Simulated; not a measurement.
# The substitutional impurity Si_Hf in HfO2 (P2_1/c) at charge −1

Aim: the structure, spin and electronic states of Si_Hf in HfO2 (P2_1/c) with charge −1. The model is a cell of 96 host atoms with 1 Hf taken out and 1 Si put in.

Calculated with an electronic-structure code; plane-wave PAW DFT, r2SCAN; relaxation and single points of a defect supercell at fixed charge in a uniform background.

**1. Starting point**

The cell holds 96 atoms: 31 Hf, 64 O and 1 Si. Its edges and angles: a = 10.229 Å, b = 10.363 Å, c = 10.593 Å, α = 90.0°, β = 99.5°, γ = 90.0°. It derives from HfO2 (space group P2_1/c). Nearest the centre at fractional (0.638, 0.521, 0.604): Si88 at 0.00 Å, O93 at 2.04 Å, O22 at 2.05 Å, O68 at 2.14 Å, O84 at 2.14 Å, O91 at 2.16 Å, O53 at 2.24 Å, O90 at 2.25 Å. The cell carries charge −1.

Known beforehand: the electronic dielectric constant, principal values (4.69, 5.07, 5.10), and the static one, principal values (14.94, 18.84, 20.97), from a response run on this crystal (DFPT, PBEsol) at that run's own cell.

The cell's shortest repeat is 10.2 Å.

The total moment is held at 1 μB.

**2. Relaxing the atoms, r2SCAN**

Each atom starts 0.05 Å or so off its site in a random direction. Forces are taken at one point at (¼, ¼, ¼). The cell holds 1 electron more than the neutral one, with a uniform background that keeps it neutral on the whole. The electron count is odd, so at least one spin is unpaired; this run locks the moment at 1 μB.

qm1_M1.relax/input.yaml

```yaml
crystal:
  lattice:
    - [5.1147261, 0.0, 0.00439019]
    - [0.0, 5.18131446, 0.0]
    - [-0.87521973, 0.0, 5.22383692]
  atoms:
    - { symbol: Hf, position: [0.27617736, 0.45817268, 0.70826145] }
    - { symbol: Hf, position: [0.72382264, 0.95817268, 0.79173855] }
    - { symbol: Hf, position: [0.72382264, 0.54182732, 0.29173855] }
    - { symbol: Hf, position: [0.27617736, 0.04182732, 0.20826145] }
    - { symbol: O, position: [0.44799702, 0.74237159, 0.97842199] }
    - { symbol: O, position: [0.55200298, 0.24237159, 0.52157801] }
    - { symbol: O, position: [0.55200298, 0.25762841, 0.02157801] }
    - { symbol: O, position: [0.44799702, 0.75762841, 0.47842199] }
    - { symbol: O, position: [0.06994267, 0.3334755, 0.34426316] }
    - { symbol: O, position: [0.93005733, 0.8334755, 0.15573684] }
    - { symbol: O, position: [0.93005733, 0.6665245, 0.65573684] }
    - { symbol: O, position: [0.06994267, 0.1665245, 0.84426316] }
  supercell: [2, 2, 2]
  defects: [{ substitution: { at: 87, symbol: Si } }]
total_charge: -1
basis:
  ecutwfc: 500
  xc_grid: 2
hamiltonian:
  xc: r2scan
  pseudopotentials: { kind: paw, paw: { folder: soft_1 } }
kpoints:
  mp_grid: { grid: [1, 1, 1], shift: [0.25, 0.25, 0.25] }
magnetization:
  spin_polarized: true
  initial_magnetization: 1
  spin_locking: { lock_magnetization: hard }
scf:
  occupations: { method: fixed }
  max_iter: 80
output:
  forces: true
  charged_corrections:
    epsilon: [[5.04, 0.0, 0.14], [0.0, 5.07, 0.0], [0.14, 0.0, 4.75]]
    static_epsilon: [[20.65, 0.0, 1.35], [0.0, 18.84, 0.0], [1.35, 0.0, 15.26]]
relax:
  f_tol: 0.02
  max_steps: 80
  random_displacement: { amplitude: 0.05, seed: 3337 }
checkpoint:
  write: "../qm1_M1.relax.run"
  compress: false
  write_wavefunctions: true
  write_every: 100000
```

Started as:

```bash
$ dft run input.yaml --threads 5 --pin off --max-ram 37683MiB --backend cuda --events-out ev --progress --plain --runs-dir out
```

Numbers of over 12 decimals in the logs are rounded to 6 here.

Output:

```text
[... repeated set-up lines and file paths are left out, and long positions are rounded to six places ...]
Warning: This run holds its total moment fixed (magnetization.spin_locking.lock_magnetization: hard) and mixes its density by anderson or broyden (scf.mixing.algorithm, typed or taken by auto). [...]
Engine: dft, x86_64-unknown-linux-gnu
Pseudopotentials: kind: paw
Pseudopotential: Hf, paw, valence charge 26, recommended cutoff 500 eV (meta_gga), soft_1/Hf.paw
Pseudopotential: O, paw, valence charge 6, recommended cutoff 500 eV (meta_gga), soft_1/O.paw
Pseudopotential: Si, paw, valence charge 4, recommended cutoff 500 eV (meta_gga), soft_1/Si.paw
Functional definition: r2SCAN
  parameter k0 = 0.174
  parameter k1 = 0.065
  parameter a1 = 4.9479
  exchange = r2scan_x(k0 = k0, k1 = k1, a1 = a1)
  correlation = r2scan_c
device memory: the entry about to start is reckoned to put 11.3 GiB on a device that reports 71.3 GiB free
GPU FFT provider: cuFFT
GPU libraries: cuBLAS 13.8.2, cuFFT 12.4.0, cuSOLVER 12.3.4
Crystal: 96 atoms, lattice volume = 1107.655 Å³
Basis set: ecut = 500 eV, 28081 PW (Γ), exchange–correlation on 150×160×160 points (8 copies of the dense FFT grid, shifted against one another)
Bands: 718, of which v1, the nominal top of the filled ones, is band 598 counted from 1 (597 counted from 0)
Symmetry: 1 space group operations
k-points: 1
Non-local potential: Hf, projectors of the file, l = 0: 3, l = 1: 2, l = 2: 2, l = 3: 3
Non-local potential: O, projectors of the file, l = 0: 2, l = 1: 2, l = 2: 1
Non-local potential: Si, projectors of the file, l = 0: 2, l = 1: 2, l = 2: 1
PAW form: soft (Blöchl's): semilocal exchange-correlation on the pseudo side does not see the compensation charge
PAW frozen core: Hf, regenerated for the run's functional (the file was generated under x = pbe(κ = 0.804, μ = 0.219515), c = pbe(β = 0.066725))
PAW frozen core: O, regenerated for the run's functional (the file was generated under x = pbe(κ = 0.804, μ = 0.219515), c = pbe(β = 0.066725))
PAW frozen core: Si, regenerated for the run's functional (the file was generated under x = pbe(κ = 0.804, μ = 0.219515), c = pbe(β = 0.066725))
PAW one-centre angular grid: Hf, 974 points (default); XC on 224 Gauss nodes
PAW one-centre angular grid: O, 302 points (default); XC on 160 Gauss nodes
PAW one-centre angular grid: Si, 302 points (default); XC on 160 Gauss nodes
Initial density: superposition of atomic densities (chi_scale 0.1, normalization cell, long waves kept (reshape's long-wave potential 0.47 eV rms))
Starting moments: Σ|m| = 1 μB on 96 of 96 sites
Initial wavefunctions: pseudopotential atomic-orbital guess
GPU buffer pool allocated for 480000 grid points (all kernels)
GPU transforms: local potential: pruned to the plane-wave sphere, on 75×75×80; band sums: pruned to the plane-wave sphere, on 75×80×80
Functional: x = r2scan, c = r2scan; τ floored in thin density (d = 2e-4 eV/Å³)
SCF iter   1: F=—  HF=-524962.789000 eV  |F-HF|=—  |Δ(HF+E_count)|=         —  Δρ=4.52e-2 (↑4.46e-2 ↓4.52e-2)  dr2=9.58e1  dr2_τ=1.33e0  dr2_m=2.18e-2  M=1.000 μB ∫|m|=1.030 μB  β_m=1.20  ethr=3.10e-3  ⟨swp⟩=4.0  Hψ=3885  notcnv=0  defer=224
preconditioner: auto → Resta (q_TF=auto, 2.763 Å⁻¹)  ε∞=4.6  [insulator: Δε(μ)=0.150 eV  Ē_g=19.911 eV  n_scr=410 (ndim 8)  ℏωp=37.6 eV  f_vac=0.008  ε∞_Penn≈4.6]
spin=Collinear: Resta preconditioning applied to the charge; magnetization (m = ρ↑ − ρ↓) channel mixes plain (no charge-response kernel on spin).
SCF iter   2: F=—  HF=-524952.711913 eV  |F-HF|=—  |Δ(HF+E_count)|=    1.01e1  Δρ=3.05e-2 (↑3.05e-2 ↓3.05e-2)  dr2=4.20e1  dr2_τ=4.24e-1  dr2_m=1.78e-3  M=1.000 μB ∫|m|=1.078 μB  β_m=1.20  ethr=3.10e-3  ⟨swp⟩=2.0  Hψ=2414  notcnv=0  defer=228  κ⁻¹=1.0e0(r=1)
SCF iter   3: F=—  HF=-524949.024123 eV  |F-HF|=—  |Δ(HF+E_count)|=    3.69e0  Δρ=1.44e-2 (↑1.44e-2 ↓1.40e-2)  dr2=7.94e0  dr2_τ=1.49e-1  dr2_m=6.58e-2  M=1.000 μB ∫|m|=1.166 μB  β_m=1.20  ethr=3.10e-3  ⟨swp⟩=3.5  Hψ=2800  notcnv=0  defer=233  κ⁻¹=1.0e-1(r=2)
SCF iter   4: F=—  HF=-524948.781321 eV  |F-HF|=—  |Δ(HF+E_count)|=   2.43e-1  Δρ=7.81e-3 (↑7.56e-3 ↓7.81e-3)  dr2=2.67e0  dr2_τ=2.80e-2  dr2_m=1.54e-2  M=1.000 μB ∫|m|=1.165 μB  β_m=1.20  ethr=6.65e-4  ⟨swp⟩=2.5  Hψ=2422  notcnv=0  defer=235  κ⁻¹=2.5e-2(r=3)
SCF iter   5: F=—  HF=-524948.836078 eV  |F-HF|=—  |Δ(HF+E_count)|=   5.48e-2  Δρ=3.71e-3 (↑3.59e-3 ↓3.71e-3)  dr2=4.79e-1  dr2_τ=9.15e-3  dr2_m=1.09e-2  M=1.000 μB ∫|m|=1.099 μB  β_m=1.20  ethr=2.23e-4  ⟨swp⟩=2.5  Hψ=2602  notcnv=0  defer=236  κ⁻¹=6.8e-3(r=4)
SCF iter   6: F=—  HF=-524948.933262 eV  |F-HF|=—  |Δ(HF+E_count)|=   9.72e-2  Δρ=2.51e-3 (↑2.51e-3 ↓2.46e-3)  dr2=2.17e-1  dr2_τ=3.21e-3  dr2_m=4.62e-4  M=1.000 μB ∫|m|=1.085 μB  β_m=1.20  ethr=4.01e-5  ⟨swp⟩=3.0  Hψ=1596  notcnv=0  defer=237  κ⁻¹=1.4e-3(r=5)
SCF iter   7: F=—  HF=-524948.960231 eV  |F-HF|=—  |Δ(HF+E_count)|=   2.70e-2  Δρ=9.71e-4 (↑9.71e-4 ↓9.68e-4)  dr2=3.82e-2  dr2_τ=4.44e-4  dr2_m=3.02e-4  M=1.000 μB ∫|m|=1.078 μB  β_m=1.20  ethr=1.82e-5  ⟨swp⟩=3.5  Hψ=2249  notcnv=0  defer=237  κ⁻¹=3.1e-4(r=6)
SCF iter   8: F=—  HF=-524948.950341 eV  |F-HF|=—  |Δ(HF+E_count)|=   9.89e-3  Δρ=4.73e-4 (↑4.73e-4 ↓4.53e-4)  dr2=1.15e-2  dr2_τ=1.24e-4  dr2_m=1.30e-4  M=1.000 μB ∫|m|=1.081 μB  β_m=1.20  ethr=3.19e-6  ⟨swp⟩=2.5  Hψ=2009  notcnv=0  defer=237  κ⁻¹=1.0e-4(r=7)
SCF iter   9: F=—  HF=-524948.957958 eV  |F-HF|=—  |Δ(HF+E_count)|=   7.62e-3  Δρ=2.21e-4 (↑2.20e-4 ↓2.21e-4)  dr2=1.81e-3  dr2_τ=4.30e-5  dr2_m=1.56e-5  M=1.000 μB ∫|m|=1.079 μB  β_m=1.20  ethr=9.64e-7  ⟨swp⟩=3.0  Hψ=2405  notcnv=0  defer=237  κ⁻¹=2.3e-5(r=8)
SCF iter  10: F=—  HF=-524948.956478 eV  |F-HF|=—  |Δ(HF+E_count)|=   1.48e-3  Δρ=1.63e-4 (↑1.63e-4 ↓1.61e-4)  dr2=6.58e-4  dr2_τ=1.36e-5  dr2_m=2.18e-6  M=1.000 μB ∫|m|=1.078 μB  β_m=1.20  ethr=1.51e-7  ⟨swp⟩=2.5  Hψ=2705  notcnv=0  defer=237  κ⁻¹=5.7e-6(r=8)
SCF iter  11: F=—  HF=-524948.956912 eV  |F-HF|=—  |Δ(HF+E_count)|=   4.34e-4  Δρ=7.78e-5 (↑7.78e-5 ↓7.74e-5)  dr2=1.65e-4  dr2_τ=2.75e-6  dr2_m=1.21e-6  M=1.000 μB ∫|m|=1.079 μB  β_m=1.20  ethr=5.51e-8  ⟨swp⟩=2.0  Hψ=2513  notcnv=0  defer=237  κ⁻¹=1.4e-5(r=8)
SCF iter  12: F=—  HF=-524948.956934 eV  |F-HF|=—  |Δ(HF+E_count)|=   2.20e-5  Δρ=2.81e-5 (↑2.75e-5 ↓2.81e-5)  dr2=2.14e-5  dr2_τ=3.58e-7  dr2_m=1.81e-7  M=1.000 μB ∫|m|=1.079 μB  β_m=1.20  ethr=1.38e-8  ⟨swp⟩=2.0  Hψ=2364  notcnv=0  defer=237  κ⁻¹=7.5e-6(r=8)
[...]
SCF iter   3: F=—  HF=-524953.374574 eV  |F-HF|=—  |Δ(HF+E_count)|=   2.89e-5  Δρ=6.48e-5 (↑6.48e-5 ↓6.41e-5)  dr2=8.57e-5  dr2_τ=1.73e-6  dr2_m=8.79e-8  M=1.000 μB ∫|m|=1.073 μB  β_m=1.20  ethr=2.39e-8  ⟨swp⟩=2.0  Hψ=2336  notcnv=0  defer=231  κ⁻¹=2.8e-2(r=2)
SCF iter   4: F=—  HF=-524953.381431 eV  |F-HF|=—  |Δ(HF+E_count)|=   6.86e-3  Δρ=2.51e-5 (↑2.50e-5 ↓2.51e-5)  dr2=1.38e-5  dr2_τ=2.36e-7  dr2_m=2.27e-8  M=1.000 μB ∫|m|=1.073 μB  β_m=1.20  ethr=7.18e-9  ⟨swp⟩=2.5  Hψ=2401  notcnv=0  defer=231  κ⁻¹=1.1e-3(r=3)
SCF iter   5: F=—  HF=-524953.381435 eV  |F-HF|=—  |Δ(HF+E_count)|=   3.67e-6  Δρ=1.24e-5 (↑1.24e-5 ↓1.23e-5)  dr2=4.25e-6  dr2_τ=5.52e-8  dr2_m=1.92e-8  M=1.000 μB ∫|m|=1.073 μB  β_m=1.20  ethr=1.15e-9  ⟨swp⟩=2.5  Hψ=2153  notcnv=0  defer=231  κ⁻¹=4.4e-4(r=4)
SCF iter   6: F=—  HF=-524953.381436 eV  |F-HF|=—  |Δ(HF+E_count)|=   6.21e-7  Δρ=4.35e-6 (↑4.33e-6 ↓4.35e-6)  dr2=7.24e-7  dr2_τ=8.41e-9  dr2_m=7.84e-9  M=1.000 μB ∫|m|=1.073 μB  β_m=1.20  ethr=3.56e-10  ⟨swp⟩=2.5  Hψ=2401  notcnv=0  defer=231  κ⁻¹=1.6e-4(r=5)
SCF iter   7: F=—  HF=-524953.381436 eV  |F-HF|=—  |Δ(HF+E_count)|=   4.35e-8  Δρ=2.47e-6 (↑2.44e-6 ↓2.47e-6)  dr2=1.20e-7  dr2_τ=2.07e-9  dr2_m=1.08e-9  M=1.000 μB ∫|m|=1.073 μB  β_m=1.20  ethr=6.06e-11  ⟨swp⟩=2.5  Hψ=2401  notcnv=0  defer=231  κ⁻¹=2.3e-5(r=6)
SCF iter   8: F=-524953.381436 eV  HF=-524953.381436 eV  |F-HF|=4.38e-8  |Δ(HF+E_count)|=   6.98e-8  Δρ=1.95e-6 (↑1.95e-6 ↓1.95e-6)  dr2=6.18e-8  dr2_τ=1.12e-9  dr2_m=7.21e-11  M=1.000 μB ∫|m|=1.073 μB  ethr=8.37e-12  ⟨swp⟩=3.5  Hψ=3834  notcnv=0
SCF 9 converged in 8 iterations: F = -524953.381436 eV  dr2 = 6.18e-8
relax step   9: F+E_penalty+E_count = -524953.38143584 eV  Δ(F+E_penalty+E_count) = -5.071e-4 eV  max|allowed force component| = 8.186e-3 eV/Å  Δτ_max = 0.0066 Å  (8 SCF iters, accepted)
NSCF: frozen V_eff on 1 k-points
the band table was solved once a step of the walk had ended and its energy, with any forces and stress, was formed, with the checks that follow a solve (5949 applications of the Hamiltonian). They found nothing against the state; [...]
iter 1 solved again at ethr=5.19e-12 eV; its pass at ethr=3.10e-3 eV (dr2=6.20e-8 eV) is discarded
SCF iter   1: F=—  HF=-524953.381436 eV  |F-HF|=—  |Δ(HF+E_count)|=         —  Δρ=1.95e-6 (↑1.95e-6 ↓1.95e-6)  dr2=6.18e-8  dr2_τ=1.12e-9  dr2_m=7.22e-11  M=1.000 μB ∫|m|=1.073 μB  β_m=1.20  ethr=5.19e-12  ⟨swp⟩=2.0  Hψ=5179  notcnv=0
SCF iter   2: F=-524953.381436 eV  HF=-524953.381436 eV  |F-HF|=2.42e-8  |Δ(HF+E_count)|=   2.35e-8  Δρ=1.51e-6 (↑1.51e-6 ↓1.51e-6)  dr2=4.00e-8  dr2_τ=6.49e-10  dr2_m=2.93e-12  M=1.000 μB ∫|m|=1.073 μB  ethr=5.17e-12  ⟨swp⟩=3.0  Hψ=3643  notcnv=0
SCF 10 converged in 2 iterations: F = -524953.381436 eV  dr2 = 4.00e-8
NSCF: frozen V_eff on 1 k-points
the band table was solved once a step of the walk had ended and its energy, with any forces and stress, was formed, with the checks that follow a solve (4411 applications of the Hamiltonian). They found nothing against the state; [...]
SCF converged after 2 iterations
Stability not checked: this state was not tested for a lower state beside it, because the mixer in use, unlike msr1, does not test its closes by its own steps (another_mixer; see scf.mixing.algorithm and scf.lower_state_search)
Magnetization: 1.0000 μB (598.0000 up, 597.0000 down)
Absolute magnetization: 1.0762 μB (∫|ρ↑−ρ↓|, with the PAW one-centre terms)
Spin contamination: 0.0037 ħ² per cell (⟨S²⟩ above its minimum at these occupations)
Per-site moments (μB) at R_I (Å): [(0.000299212, 0.838836), (0.000682466, 0.837014), (3.0007544450953003e-5, 0.838175), [... 93 left out ...]
Free energy (F): -524953.381436 eV
Harris-Foulkes:  -524953.381436 eV  (|F-HF|=2.42e-8)
Internal energy: -524953.381436 eV  (E = F + TS)
E sigma→0 (E₀):  -524953.381436 eV
Fermi energy:    14.895192 (↑ 14.895192, ↓ 12.275259) eV
--- Per-component energies (eV) ---
  E_band       = -2405.141215
  E_kinetic    = 23526.653007
  E_local      = -234445.656393  (includes V_loc(G=0)·N_el)
  E_nonlocal   = 5238.050790
  E_hartree    = 111389.026737
  E_xc         = -12444.777606
  E_vxc        = -15335.706987  (∫ρ·V_xc dr)
  E_paw        = -250506.065774  (= ΣΔE_a)
  E_vpaw       = -5016.843901  (= ΣTr[D̂ρ^β])
  E_aug_tail   = 0.020079  (compensation charges beyond the density's cutoff)
  E_vtau       = 850.288812  (kinetic-family band-sum trace: ∫τ·v_τ [+ j·A + Jᵃ·Aᵃ] dr)
  E_ewald      = -167718.479789
  E_core_change = 7.847513  (= ΣΔE_core)
  E_smearing   = -0.000000  (= −TS)
  E_closure    = 0.000000  (closes the sum)
  E_deformation_potential = -21.901323  (in the stress; not in F)
  Σ components = -524953.381436   (vs F -524953.381436, Δ=0.00e0)
--- Forces (eV/Å), atoms counted from 1 ---
  atom   1  Hf     0.00100171    -0.00011692     0.00020855
  atom   2  Hf    -0.00327935    -0.00073647    -0.00375613
  [... 19 atoms left out ...]
  atom  22  O      0.00679322    -0.00171470    -0.00040134
  [... 30 atoms left out ...]
  atom  53  O      0.00256941    -0.00697321    -0.00094522
  [... 14 atoms left out ...]
  atom  68  O     -0.00232419    -0.00073291    -0.00045513
  [... 15 atoms left out ...]
  atom  84  O      0.00025123    -0.00039101    -0.00147256
  atom  85  Hf     0.00196549     0.00080515     0.00193411
  [... 2 atoms left out ...]
  atom  88  Si     0.00816810     0.00700361     0.00017929
  [... 1 atom left out ...]
  atom  90  O     -0.00073268     0.00085760    -0.00019959
  atom  91  O     -0.00170985    -0.00160871     0.00108080
  [... 1 atom left out ...]
  atom  93  O     -0.00578823    -0.00206574    -0.00041702
  [... 3 atoms left out ...]
  max |Σ_I F_I| component: 9.65e-4 eV/Å
--- Charged-cell corrections in eV (Makov–Payne, q = -1.000 e, ε = [[20.650, 0.000, 1.350], [0.000, 18.840, 0.000], [1.350, 0.000, 15.260]]) ---
  F (periodic)     = -524953.381436  (uncorrected; the corrections below are reported, never added to it)
  E_corr1          = +0.108513  (monopole, q²α_M/2ε̄L, of the cell on which ε is isotropic)
  F Makov-Payne    = -524953.272922  (F + E_corr1; no measured alignment; for a localised charge, not one spread in a band: unchecked)
  no potential alignment in this run, which stands beside a crystal: run the host's input off dft write-host-input, and read the two finished runs by dft place-levels (neither reads a slab, a wire or a sheet, whose cell leaves a vacuum)
--- Band table (eV) ---
  k-point 0 ↑: bands = ["-49.8575", "-49.8378", "-49.7579", "-49.7103", [... 710 left out ...] "21.5910", "21.6583", "21.7241", "21.7500"]
  k-point 0 ↓: bands = ["-49.8567", "-49.8362", "-49.7517", "-49.7102", [... 710 left out ...] "21.6077", "21.6755", "21.7511", "21.7704"]
--- Relaxed structure (9 steps of the walk, 8 accepted, 0 SCFs on fresh bases) ---
  F+E_penalty+E_count = -524953.38143584 eV   max|allowed force component| = 8.186e-3 eV/Å
  atoms:
    - { symbol: Hf, position: [0.135893, 0.227547, 0.353807] }
    - { symbol: Hf, position: [0.353730, 0.477006, 0.390510] }
    [... 19 atoms left out ...]
    - { symbol: O, position: [0.460376, 0.426246, 0.580424] }
    [... 30 atoms left out ...]
    - { symbol: O, position: [0.731952, 0.362346, 0.485133] }
    [... 14 atoms left out ...]
    - { symbol: O, position: [0.732251, 0.370480, 0.751356] }
    [... 15 atoms left out ...]
    - { symbol: O, position: [0.532646, 0.586240, 0.434181] }
    - { symbol: Hf, position: [0.643595, 0.726521, 0.854888] }
    [... 2 atoms left out ...]
    - { symbol: Si, position: [0.580750, 0.536033, 0.587577] }
    [... 1 atom left out ...]
    - { symbol: O, position: [0.788972, 0.632673, 0.773763] }
    - { symbol: O, position: [0.786531, 0.638731, 0.498783] }
    [... 1 atom left out ...]
    - { symbol: O, position: [0.534222, 0.660246, 0.670315] }
    [... 3 atoms left out ...]
```

It took 40 s on 1 × NVIDIA H100 80GB HBM3 with 5 threads of AMD EPYC 7R13 (Zen 3), shared host; peak memory 4.2 GiB; 78 s of CPU time.

Relaxation path:

```tsv
step	energy less that of the first step (eV)	largest force component (eV/Å)
1	0.0000	2.1358
2	-1.7575	2.6210
3	-3.3169	2.6183
4	-4.0461	2.4474
5	-4.3043	1.1540
6	-4.4149	0.2114
7	-4.3990	0.4325
8	-4.4240	0.0353
9	-4.4245	0.0082
```

Relaxation step 7 was tried and not accepted.

The atoms that moved most (Å, from the sites as typed, ahead of the random displacement, the mean shift of all atoms taken out):

```tsv
atom	dx	dy	dz	length
Si88	-0.558	0.156	-0.176	0.606
O90	0.109	0.118	0.133	0.209
O91	0.128	0.102	-0.128	0.208
O68	0.063	-0.087	0.125	0.164
O53	0.088	-0.092	-0.045	0.135
O84	-0.046	0.030	0.123	0.135
O22	-0.053	0.098	0.024	0.114
O71	0.083	0.063	-0.025	0.107
```

The largest force component ends at 0.0082 eV/Å, within the tolerance of 0.02 eV/Å. The energy fell by 4.42 eV, counted from the randomly displaced start.

Neighbours of Si88 at the end:

```tsv
atom	distance (Å)
O22	1.669
O93	1.670
O84	1.700
O91	2.664
O53	2.713
O68	2.733
O90	2.837
Hf2	2.921
```

Among the atoms that came to bonding distance: O84–Si88 1.70 Å (from 2.14).

(Continued in part 2 of 2.)

[Logs are printed without paths, hosts, clocks, repeated set-up lines and the standing remarks that a program may print on its own settings, such as how far it seeks lower states.]

[Hosts, paths, dates, database ids (printed as entryN), source tags and the programs' standing remarks are cut or masked in the printed files.]

[A defect's name tells the site on which it was built; relaxed atoms can leave that site.]

[For some hosts the program warned that the k-mesh of the response run may be too coarse for force constants and the static dielectric constant; such warnings are not shown here.]
